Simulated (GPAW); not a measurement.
# Near-edge structure at the Ti K edge of Ti on a S site (antisite) in TiS, part 3 of 3

Aim: near-edge spectra at the defect, next to it and farther off in Ti on a S site (antisite) in TiS.

GPAW 26.7.0; X-ray absorption from dipole matrix elements to empty bands, plane-wave PAW LDA.

So far. Step 6 (Spectrum with XCH, Ti atom 1): Main maxima below 27 eV (height): 2.4 eV (0.47), 8.4 eV (1.61) and 19.8 eV (1.38).  Step 6 (Spectrum with XCH, Ti atom 1): The total-energy difference is 4969.76 eV. With the free-atom term of -22.68 eV for this edge, the photon energy is 4947.08 eV.

## (7) Spectrum with XCH, Ti atom 6

The holes are 6.4 Å apart. The excited electron is kept in the cell, where it fills the lowest empty states and screens the hole. After the field has converged, empty bands are computed with the density fixed and the dipole matrix elements are summed.

The absorber has 1 S at 2.43 Å, 2 S at 2.47 Å, 2 S at 2.48 Å and 1 S at 2.49 Å (distorted trigonal prismatic; 3.3 Å from the defect atom).

The input, xas.py:

```python
import numpy as np
from ase import Atoms
from ase.parallel import parprint, paropen
from gpaw import GPAW, PW, FermiDirac, Mixer, MixerDif, setup_paths
from gpaw.test import gen
setup_paths.insert(0, '.')
gen('Ti', name='fch1s', xcname='LDA', corehole=(1, 0, 1), write_xml=True)
from gpaw.mpi import world
world.barrier()

atoms = Atoms('Ti9S7',
    cell=[[0, 0, -6.43412422],
     [-3.26717078, -5.65890579, 0],
     [-6.53434156, 0, 0]],
    scaled_positions=[[0.0153142, 0.8106828, 0.8375044],
     [0.9989363, 0.8316082, 0.3352501],
     [0.4854748, 0.8107617, 0.8371162],
     [0.0151337, 0.3493831, 0.8397454],
     [0.5015825, 0.8316509, 0.3357527],
     [0.9973986, 0.3234542, 0.3536722],
     [0.4855004, 0.3493213, 0.83971],
     [0.5031764, 0.3233697, 0.3536512],
     [0.7501439, 0.0696412, 0.8584344],
     [0.7505435, 0.9902869, 0.5072613],
     [0.2505587, 0.9969912, 0.004481],
     [0.7503062, 0.4933597, 0.0141555],
     [0.2499227, 0.9925691, 0.5021592],
     [0.7503342, 0.5013031, 0.5093765],
     [0.2503397, 0.482443, 0.0351976],
     [0.2502603, 0.5039812, 0.5039318]],
    pbc=True)
atoms.calc = calc = GPAW(legacy_gpaw=True, mode=PW(400, force_complex_dtype=True), xc='LDA', setups={5: 'fch1s'},
    kpts={'size': (2, 3, 3), 'gamma': True}, occupations=FermiDirac(0.1),
    charge=-1, mixer=Mixer(0.1, 5, 50), maxiter=150,
    convergence={'density': 0.0001, 'eigenstates': 1e-6}, txt='scf.txt')
energy = atoms.get_potential_energy() + calc.get_reference_energy()
ef = calc.get_fermi_level()
out = dict(energy=energy, fermi=ef, forces=atoms.get_forces().tolist())
parprint(f'all-electron energy {energy:.4f} eV, Fermi level {ef:.4f} eV')
ev = np.array([[calc.get_eigenvalues(k, s) for k in range(len(calc.get_ibz_k_points()))] for s in range(calc.get_number_of_spins())])
out['homo'], out['lumo'], out['counts'] = ev[ev < ef].max(), ev[ev > ef].min(), sorted(set((ev < ef).sum((0, 2)).tolist()))
out['filled'] = (ev[:, 0] < ef).sum(1).tolist()

from ase.units import Ha
from gpaw.xas import dipole_matrix_elements
nb = int(calc.get_number_of_electrons() / 2) + 158
top, nb = nb, nb + 8 + nb // 12
nscf = calc.fixed_density(kpts={'size': (3, 3, 3), 'gamma': True}, nbands=nb,
    convergence={'bands': top, 'eigenstates': 5e-3}, maxiter=60, txt='nscf.txt')
cell = atoms.cell.array
ops = [cell.T @ U.T @ np.linalg.inv(cell.T) for U in nscf.wfs.kd.symmetry.op_scc]
E = np.arange(-6, 28, 0.1)
fwhm = np.interp(E, [4, 25], [0.94, 3.5])
Y, X, zero, highest = 0, 0, 1e9, 1e9
for spin in range(nscf.get_number_of_spins()):
    wfs = nscf.wfs
    mine = wfs.bd.get_slice()  # this rank's bands
    A = dipole_matrix_elements(wfs.setups[5])
    eps = np.zeros((wfs.kd.nibzkpts, nb))
    d = np.zeros((3, A.shape[1], wfs.kd.nibzkpts, nb), complex)
    for kpt in wfs.kpt_u:
        if kpt.s == spin and 5 in kpt.P_ani:
            eps[kpt.k, mine] = kpt.eps_n * Ha
            d[:, :, kpt.k, mine] = (kpt.weight * wfs.nspins / 2) ** 0.5 * np.inner(A, kpt.P_ani[5])
    world.sum(eps)
    world.sum(d)
    T = np.einsum('amkn,bmkn->abkn', d, d.conj()).real
    T = sum(np.einsum('ai,ijkn,bj->abkn', R, T, R) for R in ops) / len(ops)
    empty = eps > ef
    zero, highest = min(zero, eps[empty].min()), min(highest, eps[:, top - 1].min())
    lines = [(eps, T, empty)] if spin == 0 else lines + [(eps, T, empty)]
for eps, T, empty in lines:
    f = np.einsum('aakn->akn', T).reshape(3, -1)
    x = eps.ravel() - zero
    w = np.interp(x, E, fwhm) / 2.35482
    g = np.exp(-0.5 * ((E[:, None] - x) / w) ** 2) / (w * (2 * np.pi) ** 0.5)
    Y = Y + (f * empty.ravel()) @ g.T
    X = X + (f * ~empty.ravel()) @ g.T
out.update(E=E.round(2).tolist(), xas=Y.tolist(), xes=X.tolist(), zero=zero, valid=highest - zero, nk=len(eps), nb=nb)
for i in range(0, len(E), 10):
    parprint(f'{E[i]:7.2f}', *(f'{v:10.3e}' for v in Y[:, i]))
import json
with paropen('out.json', 'w') as f:
    json.dump(out, f)
```

On the command line:

```
> OMP_NUM_THREADS=1 mpirun -n 4 gpaw python xas.py
```

Numbers of over 12 decimals in the logs are rounded to 6 here.

Output:

```text
Input parameters:
  charge: -1
  convergence: {density: 0.0001,
                eigenstates: 1e-06}
  kpts: {gamma: True,
         size: (2, 3, 3)}
  maxiter: 150
  mixer: {backend: pulay,
          beta: 0.1,
          method: separate,
          nmaxold: 5,
          weight: 50}
  mode: {ecut: 400.0,
         force_complex_dtype: True,
         name: pw}
  occupations: {fixmagmom: False,
[...]
*d    :     0.333350
--------------------------------

Diagonalizing with gridspacing h=0.050

state   all-electron     PAW
-------------------------------
3s:      -2.983269    -2.983558
3p:      -2.108060    -2.108705
3d:      -0.666650    -0.667242
*f:                   -0.026873
-------------------------------
all-electron energy -279487.8359 eV, Fermi level 9.9937 eV
[...]
26.00  5.635e-07  5.428e-07  5.729e-07
  27.00  5.858e-07  5.649e-07  5.186e-07
[key lines of the parts left out:]
Converged after 23 iterations.
Dipole moment: (-3.704712, -8.492219, 5.485918) |e|*Ang
Free energy:   -132.714827
Fermi level: 9.99371
```

Wall time 2.8 min (4 MPI ranks of Arm Neoverse V1, shared host); peak memory 0.45 GiB.

The Ti K spectrum, Ti atom 6, excited-electron core hole (neutral cell) (energy from the lowest empty level; intensity scaled to a mean of 1 over the first 20 eV):

| E (eV) | isotropic | ε ∥ x | ε ∥ y | ε ∥ z |
| --- | --- | --- | --- | --- |
| -2.0 | 0.00 | 0.00 | 0.00 | 0.00 |
| -1.0 | 0.00 | 0.00 | 0.00 | 0.00 |
| 0.0 | 0.08 | 0.09 | 0.10 | 0.04 |
| 1.0 | 0.18 | 0.20 | 0.19 | 0.15 |
| 2.0 | 0.35 | 0.36 | 0.33 | 0.35 |
| 3.0 | 0.36 | 0.32 | 0.37 | 0.37 |
| 4.0 | 0.26 | 0.33 | 0.30 | 0.14 |
| 5.0 | 0.49 | 0.57 | 0.54 | 0.35 |
| 6.0 | 0.96 | 1.03 | 1.01 | 0.83 |
| 7.0 | 1.65 | 1.55 | 1.61 | 1.79 |
| 8.0 | 1.69 | 1.72 | 1.68 | 1.65 |
| 9.0 | 1.66 | 1.70 | 1.65 | 1.64 |
| 10.0 | 1.82 | 1.70 | 1.73 | 2.04 |
| 11.0 | 1.52 | 1.43 | 1.45 | 1.69 |
| 12.0 | 1.25 | 1.32 | 1.30 | 1.13 |
| 13.0 | 0.82 | 0.94 | 0.91 | 0.62 |
| 14.0 | 0.64 | 0.71 | 0.66 | 0.56 |
| 15.0 | 0.71 | 0.72 | 0.68 | 0.72 |
| 16.0 | 0.90 | 0.91 | 0.92 | 0.89 |
| 17.0 | 1.15 | 1.17 | 1.21 | 1.07 |
| 18.0 | 1.34 | 1.37 | 1.41 | 1.25 |
| 19.0 | 1.45 | 1.47 | 1.50 | 1.38 |
| 20.0 | 1.44 | 1.41 | 1.46 | 1.43 |
| 21.0 | 1.33 | 1.25 | 1.31 | 1.44 |
| 22.0 | 1.25 | 1.12 | 1.16 | 1.46 |
| 23.0 | 1.24 | 1.09 | 1.11 | 1.50 |
| 24.0 | 1.25 | 1.13 | 1.12 | 1.49 |
| 25.0 | 1.24 | 1.18 | 1.15 | 1.40 |
| 26.0 | 1.22 | 1.23 | 1.18 | 1.25 |
| 27.0 | 1.21 | 1.28 | 1.23 | 1.13 |

Main maxima below 27 eV (height): 2.5 eV (0.39), 7.5 eV (1.74), 9.9 eV (1.83) and 19.4 eV (1.46). A K edge sees empty p states. The first eV above the zero hold little dipole weight, as the lowest empty bands are of d character; the main edge, of 4p character, rises through 0.6 near 5 eV above the zero.

The total-energy difference is 4970.17 eV. With the free-atom term of -22.68 eV for this edge, the photon energy is 4947.49 eV.

## (8) Site by site

| atom | surroundings | onset shift (eV) | energy of the highest intensity below 24 eV |
| --- | --- | --- | --- |
| 9 | 4 Ti at 2.45 Å and 2 S at 2.59 Å (6-fold; the defect atom itself) | +0.00 | 5.2 |
| 1 | 2 S at 2.41 to 2.43 Å, 1 Ti at 2.45 Å and 3 S at 2.48 to 2.53 Å (distorted trigonal prismatic; 2.5 Å from the defect atom) | +0.71 | 8.4 |
| 6 | 1 S at 2.43 Å, 2 S at 2.47 Å, 2 S at 2.48 Å and 1 S at 2.49 Å (distorted trigonal prismatic; 3.3 Å from the defect atom) | +1.11 | 9.9 |

On one energy scale, from the first site's zero:

| E (eV) | atom 9 | atom 1 | atom 6 |
| --- | --- | --- | --- |
| -2.0 | 0.00 | 0.00 | 0.00 |
| -1.0 | 0.01 | 0.00 | 0.00 |
| 0.0 | 0.79 | 0.01 | 0.00 |
| 1.0 | 1.07 | 0.18 | 0.06 |
| 2.0 | 0.61 | 0.33 | 0.17 |
| 3.0 | 0.58 | 0.46 | 0.32 |
| 4.0 | 0.59 | 0.41 | 0.37 |
| 5.0 | 1.26 | 0.37 | 0.25 |
| 6.0 | 1.03 | 0.67 | 0.46 |
| 7.0 | 1.10 | 1.07 | 0.88 |
| 8.0 | 1.15 | 1.50 | 1.60 |
| 9.0 | 1.03 | 1.61 | 1.70 |
| 10.0 | 1.07 | 1.55 | 1.65 |
| 11.0 | 1.00 | 1.47 | 1.83 |
| 12.0 | 0.97 | 1.40 | 1.56 |
| 13.0 | 1.07 | 1.19 | 1.29 |
| 14.0 | 1.12 | 0.93 | 0.87 |
| 15.0 | 0.98 | 0.82 | 0.65 |
| 16.0 | 1.03 | 0.84 | 0.69 |
| 17.0 | 1.14 | 1.06 | 0.88 |
| 18.0 | 1.11 | 1.21 | 1.12 |
| 19.0 | 1.04 | 1.28 | 1.33 |
| 20.0 | 1.01 | 1.36 | 1.44 |
| 21.0 | 1.03 | 1.37 | 1.44 |
| 22.0 | 1.07 | 1.28 | 1.35 |
| 23.0 | 1.07 | 1.20 | 1.25 |
| 24.0 | 1.01 | 1.16 | 1.23 |
| 25.0 | 0.93 | 1.14 | 1.25 |
| 26.0 | 0.89 | 1.13 | 1.24 |
| 27.0 | 0.94 | 1.14 | 1.22 |

## (9) Results

```yaml
absorber_and_edge: Ti K, atom 9 of the ground-state input (counted from 1)
surroundings: 4 Ti at 2.45 Å and 2 S at 2.59 Å (6-fold; the defect atom itself)
highest_intensity_below_24_ev: 5.2 eV above the zero, height 1.28
photon_energy_of_the_zero_with_the_added_terms: 4946.4 eV (raw 4969.1 eV; LDA puts this hole about 13 eV below PBE, itself good to a few eV)
```

The Ti K edge of atom 9, with 4 Ti at 2.45 Å and 2 S at 2.59 Å (6-fold; the defect atom itself), has its highest intensity of the first 24 eV at 5.2 eV above the zero, near 4952 eV in photon energy (LDA puts this hole about 13 eV below PBE, itself good to a few eV), 1.3 times the mean level of the first 20 eV (Gaussian full width 0.94 eV up to 4 eV, rising linearly to 3.5 eV at 25 eV). The Ti K spectra of the 3 sites differ in shape by up to 37 % r.m.s. after the best shift, and their zeros spread over 1.11 eV. At the Ti K edge of atom 9 polarisation matters most near 0.6 eV, where the curves differ by 1.4 on this scale. The cell shows no gap over 0.35 eV; the host's own band filling, the defect's levels or the functional may be the cause. Quadrupole 1s→3d transitions, which feed the pre-edge, are not in the dipole spectrum. The first peak sits at the Fermi energy, where the partly filled level is cut, so its height is uncertain. In so small a cell the defects form an ordered array, and no site is far from one. The holes are only 6.4 Å apart, so the shape is probably not converged with cell size; no larger cell was run here. The mesh is coarse (0.37 Å⁻¹ between points), so small maxima may be mesh ripples.

[Banner, clock and machine lines of the logs are left out without a mark of their own.]

[Logs are printed without paths, hosts, clocks, repeated set-up lines and the standing remarks that a program may print on its own settings, such as how far it seeks lower states.]

[Hosts, paths, dates, database ids (printed as entryN), source tags and the programs' standing remarks are cut or masked in the printed files.]

[Lists of maxima count a maximum above −3 eV only where it reaches 4 % of the highest in the window and stands out from its surroundings by 2 % of it (1.5 % where it reaches 55 %); shoulders and weaker maxima are passed over, and of the rest the first, up to two pre-edge ones and the few strongest are named.]
